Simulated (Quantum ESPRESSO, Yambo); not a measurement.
Related calculations, starting from NbInO4 (P2/c).

```
Nb In O
1.0
     4.83550    0.00000    0.00000
     0.00000    5.77090    0.00000
    -0.10144    0.00000    5.14300
Nb In O
2 2 8
Direct
  0.00000 0.17474 0.25000
  0.00000 0.82526 0.75000
  0.50000 0.67878 0.25000
  0.50000 0.32122 0.75000
  0.26112 0.62117 0.90081
  0.73888 0.62117 0.59919
  0.73888 0.37883 0.09919
  0.26112 0.37883 0.40081
  0.21279 0.89587 0.43605
  0.78721 0.89587 0.06395
  0.78721 0.10413 0.56395
  0.21279 0.10413 0.93605
```

Geometry: measured (diffraction); atoms relaxed with LDA. The runs that relaxed it are not among those shown.

G0W0 on LDA (4×2×2 mesh, Godby-Needs plasmon pole) with the screening cutoff raised and the other setting held. Program: Yambo 5.3.0.

| run | 1000 × cutoff^(−3/2) (eV^(−3/2)) | G0W0 gap (eV) |
| --- | --- | --- |
| 128 bands, screening to 190.5 eV | 0.3803 | 5.202 |
| 128 bands, screening to 149.7 eV | 0.546 | 5.214 |
| 128 bands, screening to 122.5 eV | 0.7376 | 5.228 |
| 128 bands, screening to 40.8 eV | 3.837 | 5.396 |

Question: Fit the values against 1000 × cutoff^(−3/2) by a straight line and predict the withheld run, 128 bands, screening to 61.2 eV (1000 × cutoff^(−3/2) = 2.089). How good is the prediction?

Least squares: the means are x = 1.375 and y = 5.260 eV; Σ(x − x̄)(y − ȳ) = 0.4509 and Σ(x − x̄)² = 8.145, so the slope is 0.05536.

G0W0: 5.184 +0.0554 x eV, with an r.m.s. residual of 0.002 eV. It predicts 5.300 eV; the run gave 5.296 eV, a miss of −0.004 eV, 2 % of the range of the series. The prediction is good.

An intercept here is a limit in this one setting alone. Bands and cutoff are coupled, so one setting never gives the basis limit.

Limits: not at the basis limit; no spin-orbit coupling; coarse k mesh.

Wall times in the study that this comes from, which may hold more runs than are used here (LDA, NbInO4, 12 atoms, cutoff 80 Ry), on shared hosts:

| program | run | k-mesh | bands | hardware | runs | wall time |
| --- | --- | --- | --- | --- | --- | --- |
| Quantum ESPRESSO's pw.x | SCF | 4×4×4 | – | 8 MPI ranks of Arm Neoverse V2 | 1 | 1.7 min |
| Quantum ESPRESSO's pw.x | bands at fixed density | – | – | 8 MPI ranks of Arm Neoverse V2 | 1 | 38 s |
| Quantum ESPRESSO's pw.x | states at fixed density | 2×1×1 to 6×4×6 | 128 to 336 | 8 MPI ranks of Arm Neoverse V2 | 5 | 6.9 s to 2 min each |

Each time is that of one step. Some steps read the files of earlier runs, which need not all be listed here.

[Paths, hosts, dates, memory and timing lines, banners, echoed tables and standing remarks are left out of the program output.]

[Logs are printed without paths, hosts, clocks, repeated set-up lines and the standing remarks that a program may print on its own settings, such as how far it seeks lower states.]

[Runs of the session that timed out or met a known fault of the program may be left out.]

[Hosts, paths, dates, database ids (printed as entryN), source tags and the programs' standing remarks are cut or masked in the printed files.]

[This study's Quantum ESPRESSO runs used version 7.5.]
